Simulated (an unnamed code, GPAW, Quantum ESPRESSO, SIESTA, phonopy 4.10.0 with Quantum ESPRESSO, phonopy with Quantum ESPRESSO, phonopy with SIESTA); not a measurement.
**Calcium (Fm-3m): bases and programs for finite displacements**

How far do programs and bases agree on the phonons of Calcium (Fm-3m)?

Main program and level: Quantum ESPRESSO 7.5; DFT LDA, plane waves, GBRV ultrasoft pseudopotentials (first level).

## (1) The starting structure

It takes space group Fm-3m (No. 225, cubic). Conventional cell: a = 5.588 Å, b = 5.588 Å, c = 5.588 Å, α = 90.00°, β = 90.00°, γ = 90.00°. Nearest to Ca lie 12 Ca at 3.95 Å.

## (2) A first look

A cheap run with smearing and empty bands tells whether the crystal has a gap, which sets the smearing width and the k meshes later on.

This step: DFT LDA, scalar-relativistic, plane waves, PAW; PAW set soft_1 (unnamed code).

The input, input.yaml:

```yaml
crystal:
  lattice:
    - [0.0, 2.7942, 2.7942]
    - [2.7942, 0.0, 2.7942]
    - [2.7942, 2.7942, 0.0]
  atoms:
    - { symbol: Ca, position: [0.0, 0.0, 0.0] }
kpoints:
  mp_grid: { grid: [6, 6, 6] }
hamiltonian:
  xc: lda
  pseudopotentials: { kind: paw, paw: { folder: soft_1 }, xc_functional: pbe }
scf:
  occupations: { method: gaussian, width: 0.1 }
output:
  forces: true
  stress: true
  eigenvalues: true
```

Launch:

```console
$ dft run input.yaml --threads 4 --pin off --max-ram 9216MiB --backend cpu --events-out ev --progress --plain --runs-dir out
```

Numbers of over 12 decimals in the logs are rounded to 6 here.

Output:

```text
Engine: dft, x86_64-unknown-linux-gnu
Pseudopotentials: kind: paw
Pseudopotential: Ca, paw, valence charge 10, recommended cutoff 420 eV (normal), soft_1/Ca.paw
Functional definition: SPW92
  exchange = slater_x
  correlation = pw_c
Crystal: 1 atoms, lattice volume = 43.632 Å³
Basis set: ecut = 420 eV, 869 PW (Γ)
Bands: 9, of which v1, the nominal top of the filled ones, is band 5 counted from 1 (4 counted from 0)
Symmetry: 48 space group operations
Space group: Fm-3m (ITA 225), of the structure as read, at distance tolerance 3.5e-5 Å
k-points: 16 of 216
Non-local potential: Ca, projectors of the file, l = 0: 3, l = 1: 2, l = 2: 2
PAW form: soft (Blöchl's): semilocal exchange-correlation on the pseudo side does not see the compensation charge
PAW frozen core: Ca, regenerated for the run's functional, and the local potential with it (the file was generated under x = pbe(κ = 0.804, μ = 0.219515), c = pbe(β = 0.066725))
[...]
E_ewald      = -590.691329
  E_core_change = 0.283166  (= ΣΔE_core)
  E_smearing   = -0.016333  (= −TS)
  E_closure    = -0.000000  (closes the sum)
  Σ components = -1772.543673   (vs F -1772.543673, Δ=0.00e0)
--- Forces (eV/Å), atoms counted from 1 ---
  atom   1  Ca     0.00000000    -0.00000000    -0.00000000
  max |Σ_I F_I| component: 5.92e-31 eV/Å
--- Stress (GPa, compression-positive) ---
       -2.177794       0.000000      -0.000000
       -0.000000      -2.177794       0.000000
       -0.000000      -0.000000      -2.177794
  P = ⅓ Tr σ = -2.1778 GPa (-21.778 kbar)
--- Band table (eV; the first three rows and the last of 16) ---
  k-point 0: bands = ["-37.1985", "-18.3574", "-18.3574", "-18.3574", "0.5641", "6.6993", "6.6993", "6.6993", "7.7186"]
  k-point 1: bands = ["-37.1955", "-18.3894", "-18.3618", "-18.3618", "1.0196", "6.2746", "6.8280", "6.8280", "7.6373"]
  k-point 2: bands = ["-37.1893", "-18.4526", "-18.3707", "-18.3707", "2.2529", "5.3624", "6.7355", "6.7355", "7.9947"]
  k-point 15: bands = ["-37.1822", "-18.4586", "-18.4222", "-18.4047", "4.5154", "5.0975", "5.2958", "7.3088", "8.5510"]
[key lines of the parts left out:]
SCF converged after 6 iterations
Free energy (F): -1772.543673 eV
Fermi energy:    4.559495 eV
```

Elapsed: 1.7 s, on 4 threads of Intel Xeon at 2.50GHz (Skylake/Cascade Lake), shared host; peak memory 0.26 GiB.

Numbers from this step:

```yaml
pressure: -2.178 GPa
volume_per_atom: 43.63 Å³
gap_on_the_k_mesh: 0 eV
```

No gap opens on this mesh, so smearing is kept; the start stands at -2.2 GPa.

## (3) Relaxing the cell, Quantum ESPRESSO LDA

A level has its own equilibrium cell, which is sought here; levels that aren't relaxed below take the first one's cell. Plane waves with GBRV ultrasoft potentials: the basis doesn't move with the atoms and converges with the cutoff.

This step: DFT LDA, plane waves, GBRV ultrasoft pseudopotentials (Quantum ESPRESSO 7.5).

The input, relax.py:

```python
import os
import numpy as np
from ase.io import read, write
from ase.calculators.espresso import Espresso, EspressoProfile
from ase.constraints import FixSymmetry
from ase.optimize import BFGS
from ase.filters import FrechetCellFilter

def calculator(label):
    return Espresso(profile=EspressoProfile(command='mpirun -n 4 pw.x -nk 4', pseudo_dir=os.path.abspath('pseudo')), directory=label,
                    pseudopotentials={'Ca': 'Ca.upf'}, kpts=(14, 14, 14),
                    input_data=dict(ecutwfc=54.0, ecutrho=324.0, occupations='smearing', smearing='fd', degauss=0.00735, conv_thr=1e-10,
                                    mixing_beta=0.7, electron_maxstep=200, tprnfor=True, tstress=True))

atoms = read('POSCAR')
atoms.set_constraint(FixSymmetry(atoms, symprec=1e-3))
atoms.calc = calculator('relax')
opt = BFGS(FrechetCellFilter(atoms), trajectory='relax.traj')
if not opt.run(fmax=0.002, steps=80):
    raise RuntimeError('relaxation not converged')
print('cell', atoms.cell.cellpar().round(4), 'volume per atom', round(atoms.get_volume() / len(atoms), 4))
```

The input, POSCAR:

```
Ca
 1.0000000000000000
     0.0000000000000000    2.7942000000000000    2.7942000000000000
     2.7942000000000000    0.0000000000000000    2.7942000000000000
     2.7942000000000000    2.7942000000000000    0.0000000000000000
 Ca 
   1
Direct
  0.0000000000000000  0.0000000000000000 -0.0000000000000000
```

Launch:

```console
$ python relax.py
```

Output:

```text
[clock times left out]
Step          Energy          fmax
BFGS:    0    -1019.152412        0.581723
BFGS:    1    -1019.165617        0.483780
BFGS:    2    -1019.192562        0.053997
BFGS:    3    -1019.192894        0.003743
BFGS:    4    -1019.192895        0.000594
cell [ 3.7758  3.7758  3.7758 60.     60.     60.    ] volume per atom 38.0641
```

The steps of the relaxation:

```
step  energy less that of the first step (eV)  volume (Å³)
   1                                   0.0000        43.63
   2                                  -0.0132        42.56
   3                                  -0.0401        37.63
   4                                  -0.0405        38.09
   5                                  -0.0405        38.06
```

| conventional cell, symmetrised | before | after | change |
| --- | --- | --- | --- |
| a (Å) | 5.588 | 5.340 | -4.4 % |
| b (Å) | 5.588 | 5.340 | -4.4 % |
| c (Å) | 5.588 | 5.340 | -4.4 % |
| volume (Å³/atom) | 43.63 | 38.06 | -12.8 % |

Final coordinates:

```
Ca
1.0
     0.00000    2.66990    2.66990
     2.66990    0.00000    2.66990
     2.66990    2.66990    0.00000
Ca
1
Direct
  0.00000 0.00000 0.00000
```

Worked out from the results:

```
volume per atom : 38.06 Å³
```

The cutoff is raised for this step, since the stress converges more slowly than the forces and a low one would shrink the cell.

## (4) Displaced cells, Quantum ESPRESSO LDA (own cell)

Moving one atom of a 2×2×2 supercell by 0.02 Å and reading all forces gives a row of force constants; symmetry keeps the number of cells small.

The input, forces.py:

```python
import os
import numpy as np
from ase.io import read, write
from ase.calculators.espresso import Espresso, EspressoProfile
from glob import glob

def calculator(label):
    return Espresso(profile=EspressoProfile(command='mpirun -n 4 pw.x -nk 4', pseudo_dir=os.path.abspath('pseudo')), directory=label,
                    pseudopotentials={'Ca': 'Ca.upf'}, kpts=(6, 6, 6),
                    input_data=dict(ecutwfc=40.0, ecutrho=240.0, occupations='smearing', smearing='fd', degauss=0.00735, conv_thr=1e-10,
                                    mixing_beta=0.7, electron_maxstep=200, tprnfor=True, tstress=False))

forces = []
for name in sorted(glob('POSCAR-*')):
    atoms = read(name, format='vasp')
    atoms.calc = calculator(name.replace('POSCAR', 'disp'))
    forces.append(atoms.get_forces())
    print(name, 'energy', round(atoms.get_potential_energy(), 6), 'eV  largest force', round(float(abs(forces[-1]).max()), 5), 'eV/A', flush=True)
np.save('forces.npy', np.array(forces))
```

The input, POSCAR:

```
Ca
 1.0000000000000000
     0.0000000000000000    2.6699020000000013    2.6699020000000013
     2.6699020000000013    0.0000000000000000    2.6699020000000013
     2.6699020000000013    2.6699020000000013    0.0000000000000000
 Ca 
   1
Direct
  0.0000000000000000  0.0000000000000000 -0.0000000000000000
```

The input, displace.py:

```python
import phonopy
from phonopy.interface.calculator import read_crystal_structure, write_supercells_with_displacements

cell, info = read_crystal_structure('POSCAR', interface_mode='vasp')
ph = phonopy.Phonopy(cell, supercell_matrix=[2, 2, 2], primitive_matrix='P')
ph.generate_displacements(distance=0.02)
write_supercells_with_displacements('vasp', ph.supercell, ph.supercells_with_displacements)
ph.save('phonopy_disp.yaml')
print(len(ph.supercells_with_displacements), 'displaced supercells of', len(ph.supercell), 'atoms')
```

Launch:

```console
$ python displace.py
$ python forces.py
```

Output:

```text
POSCAR-001 energy -8153.52724 eV  largest force 0.03147 eV/A
```

The largest force component is 0.031 eV/Å. The forces are taken at 40 Ry, well under the cutoff of the relaxation, so they carry a larger basis error.

## (5) Force constants by phonopy, Quantum ESPRESSO LDA (own cell)

Forces over shifts give the constants, symmetry fills in the rest, and the drift of the forces is removed so that the acoustic modes vanish at Γ. Only wavevectors that fit the supercell are exact.

The input, phonons.py:

```python
import numpy as np
import phonopy

ph = phonopy.load('phonopy_disp.yaml', produce_fc=False, is_nac=False)
f = np.load('forces.npy')
ph.forces = f - f.mean(axis=1, keepdims=True)
ph.produce_force_constants()
ph.symmetrize_force_constants()
ph.run_mesh([2, 2, 2], is_gamma_center=True)
for q, w, x in zip(ph.mesh.qpoints, ph.mesh.weights, ph.mesh.frequencies):
    print('q', np.round(q, 4), 'weight', w, 'THz', np.round(x, 3))
ph.run_mesh([15, 15, 15], is_gamma_center=True)
ph.run_thermal_properties(temperatures=[100, 300], cutoff_frequency=0.05)
for t, F, S, C in zip(*ph.thermal_properties.thermal_properties):
    print(f'T {t:.0f} K  F {F:.3f} kJ/mol  S {S:.3f} J/K/mol  Cv {C:.3f} J/K/mol')
```

Launch:

```console
$ python phonons.py
```

Output:

```text
q [0. 0. 0.] weight 1 THz [-0. -0.  0.]
q [-0.5  0.   0. ] weight 4 THz [2.371 2.371 4.956]
q [-0.5 -0.5  0. ] weight 3 THz [4.012 4.012 5.35 ]
T 100 K  F 1.517 kJ/mol  S 15.875 J/K/mol  Cv 19.519 J/K/mol
T 300 K  F -4.503 kJ/mol  S 40.664 J/K/mol  Cv 24.230 J/K/mol
```

Numbers from this step:

```
share of modes beyond 3i cm⁻¹ on the dense interpolated mesh       : 0
mean frequency                                                     : 118.3 cm⁻¹
Debye temperature (second moment)                                  : 228 K
logarithmic mean frequency                                         : 112.5 cm⁻¹
lowest frequency on the path                                       : 0 cm⁻¹
lowest mode on the q mesh (acoustic ones at the zone centre apart) : 79.08 cm⁻¹
zero-point energy per atom                                         : 21.99 meV
heat capacity at 300 K                                             : 24.24 J/(mol atoms K)
vibrational entropy at 300 K                                       : 40.70 J/(mol atoms K)
```

Frequencies (cm⁻¹) at each irreducible wavevector; negative means imaginary. Frequencies by wavevector:

```
q (fractions)  star  mode 1  mode 2  mode 3
        0 0 0     1       0       0       0
     -0.5 0 0     4   79.08   79.08   165.3
  -0.5 -0.5 0     3   133.8   133.8   178.4
```

Phonopy, no LO-TO term. The phonon branches at the labelled points (cm⁻¹):

```
    point  branch 1  branch 2  branch 3
        Γ         0         0         0
  halfway        88        88       121
        X       134       134       178
  halfway       130       138       174
        U       121       147       163
jump to K       121       147       163
  halfway        65        93       128
        Γ         0         0         0
  halfway        56        56       117
        L        79        79       165
  halfway       103       122       162
        W       129       154       154
  halfway       132       139       171
        X       134       134       178
```

The phonon branches as a text plot (rows in cm⁻¹):

```
    175 |          ******                                     ***
    167 |                *                       ****        *
    160 |         *                             *    ****  **
    152 |        *        ****                 *         ***
    145 |                *  * *               *         *   *
    138 |       *     ***      *                       *     ****
    130 |          ******    *  *            *            *******
    123 |      *  *      *    *                       * **
    115 |        *        **     *          *        * *
    108 |                   *  *
    100 |     * *                          *         **
     93 |                    *  * *                 *
     85 |    * *              *           *        **
     78 |                      * *              ***
     71 |     *                    *          **
     63 |   **                  * *      *   *
     56 |                        *          *
     48 |   *                      **      *
     41 |  *                      *     * *
     33 |  *                       **    *
     26 |                            **
     19 | *                         *** *
     11 |                            **
      4 |*                             *
         Γ           X  U|K            Γ         L        W     X
```

Harmonic thermodynamic functions per atom, summed by phonopy over a mesh off the zone centre; melting is ignored. Thermodynamic functions:

| T (K) | F_vib (meV/atom) | S (J/mol-atom/K) | C_V (J/mol-atom/K) |
| --- | --- | --- | --- |
| 0 | 21.99 | 0 | 0 |
| 50 | 21.22 | 5.151 | 10.77 |
| 100 | 15.71 | 15.9 | 19.53 |
| 200 | -9.28 | 31.02 | 23.39 |
| 300 | -46.75 | 40.7 | 24.24 |
| 400 | -92.73 | 47.72 | 24.54 |
| 500 | -145.1 | 53.21 | 24.69 |
| 600 | -202.7 | 57.72 | 24.76 |
| 700 | -264.6 | 61.54 | 24.81 |
| 800 | -330.1 | 64.86 | 24.84 |
| 900 | -398.9 | 67.78 | 24.86 |
| 1000 | -470.5 | 70.4 | 24.88 |

The lowest mode on the 2×2×2 mesh, acoustic ones at Γ apart, lies at 79 cm⁻¹.

## (6) The level's own cell, GPAW LDA

A level has its own equilibrium cell, which is sought here; levels that aren't relaxed below take the first one's cell. Plane waves don't move with the atoms and converge with the cutoff; the PAW setups add fixed atomic parts.

This step: DFT LDA, scalar-relativistic, plane waves, GPAW PAW setups (GPAW 26.7.0).

The input, relax.py:

```python
import os
import numpy as np
from ase.io import read, write
from gpaw import GPAW, PW, FermiDirac
from ase.constraints import FixSymmetry
from ase.optimize import BFGS
from ase.filters import FrechetCellFilter

def calculator(label):
    return GPAW(mode=PW(650), xc='LDA', kpts={'size': (14, 14, 14), 'gamma': True}, occupations=FermiDirac(0.1),
                convergence={'forces': 1e-4, 'density': 1e-7}, maxiter=200, txt=label + '.txt')

atoms = read('POSCAR')
atoms.set_constraint(FixSymmetry(atoms, symprec=1e-3))
atoms.calc = calculator('relax')
opt = BFGS(FrechetCellFilter(atoms), trajectory='relax.traj')
if not opt.run(fmax=0.002, steps=80):
    raise RuntimeError('relaxation not converged')
print('cell', atoms.cell.cellpar().round(4), 'volume per atom', round(atoms.get_volume() / len(atoms), 4))
```

POSCAR is that of step 4.

Launch:

```console
$ mpirun -n 4 gpaw python relax.py
```

Output:

```text
[clock times left out]
Step          Energy          fmax
BFGS:    0       -2.316289        0.028518
BFGS:    1       -2.316314        0.022655
BFGS:    2       -2.316329        0.000024
cell [ 3.7683  3.7683  3.7683 60.     60.     60.    ] volume per atom 37.8385
cell [ 3.7683  3.7683  3.7683 60.     60.     60.    ] volume per atom 37.8385
cell [ 3.7683  3.7683  3.7683 60.     60.     60.    ] volume per atom 37.8385
cell [ 3.7683  3.7683  3.7683 60.     60.     60.    ] volume per atom 37.8385
```

Relaxation path:

| step | energy less that of the first step (eV) | volume (Å³) |
| --- | --- | --- |
| 1 | 0.0000 | 38.06 |
| 2 | 0.0000 | 38.02 |
| 3 | 0.0000 | 37.84 |

```
conventional cell, symmetrised  before  after  change
                         a (Å)   5.340  5.329  -0.2 %
                         b (Å)   5.340  5.329  -0.2 %
                         c (Å)   5.340  5.329  -0.2 %
              volume (Å³/atom)   38.06  37.84  -0.6 %
```

Final coordinates:

```xyz
1
Lattice="0.0000 2.6646 2.6646 2.6646 0.0000 2.6646 2.6646 2.6646 0.0000" Properties=species:S:1:pos:R:3 pbc="T T T"
Ca    0.0000    0.0000    0.0000
```

Numbers from this step:

```
volume per atom : 37.84 Å³
```

Its volume is 0.6 % below that of the first level. The cutoff is raised for this step, since the stress converges more slowly than the forces and a low one would shrink the cell.

## (7) Displaced cells, GPAW LDA (own cell)

The input, forces.py:

```python
import os
import numpy as np
from ase.io import read, write
from gpaw import GPAW, PW, FermiDirac
from glob import glob
from ase.parallel import parprint, world

def calculator(label):
    return GPAW(mode=PW(600), xc='LDA', kpts={'size': (6, 6, 6), 'gamma': True}, occupations=FermiDirac(0.1),
                convergence={'forces': 1e-4, 'density': 1e-7}, maxiter=200, txt=label + '.txt')

forces = []
for name in sorted(glob('POSCAR-*')):
    atoms = read(name, format='vasp')
    atoms.calc = calculator(name.replace('POSCAR', 'disp'))
    forces.append(atoms.get_forces())
    parprint(name, 'energy', round(atoms.get_potential_energy(), 6), 'eV  largest force', round(float(abs(forces[-1]).max()), 5), 'eV/A', flush=True)
if world.rank == 0:
    np.save('forces.npy', np.array(forces))
```

The input, POSCAR:

```
Ca
 1.0000000000000000
     0.0000000000000000    2.6646166999999972    2.6646166999999985
     2.6646166999999985    0.0000000000000000    2.6646166999999985
     2.6646166999999985    2.6646166999999972    0.0000000000000000
 Ca 
   1
Direct
  0.0000000000000000  0.0000000000000000  0.0000000000000000
```

displace.py is that of step 4.

Launch:

```console
$ python displace.py
$ mpirun -n 4 gpaw python forces.py
```

Output:

```text
rank=0 L00: rank=3 L33: gpaw.KohnShamConvergenceError
GPAW CLEANUP (node 3): <class 'gpaw.KohnShamConvergenceError'> occurred.  Calling MPI_Abort!
  Proc: [[40449,1],1]
  Errorcode: 42

NOTE: invoking MPI_ABORT causes Open MPI to kill all MPI processes.
You may or may not see output from other processes, depending on
exactly when Open MPI kills them.

"abort". This may have caused other processes in the application to be
terminated by signals sent by prterun (as reported here).
```

The run stopped without converging: “Errorcode: 42”.

The self-consistent cycle didn't settle within its iterations, so this level gives no phonons.

(Part 1 of 2 ends here.)

[Host names and launcher messages were left out of these logs when they were recorded.]

[Logs are printed without paths, hosts, clocks, repeated set-up lines and the standing remarks that a program may print on its own settings, such as how far it seeks lower states.]

[Hosts, paths, dates, database ids (printed as entryN), source tags and the programs' standing remarks are cut or masked in the printed files.]
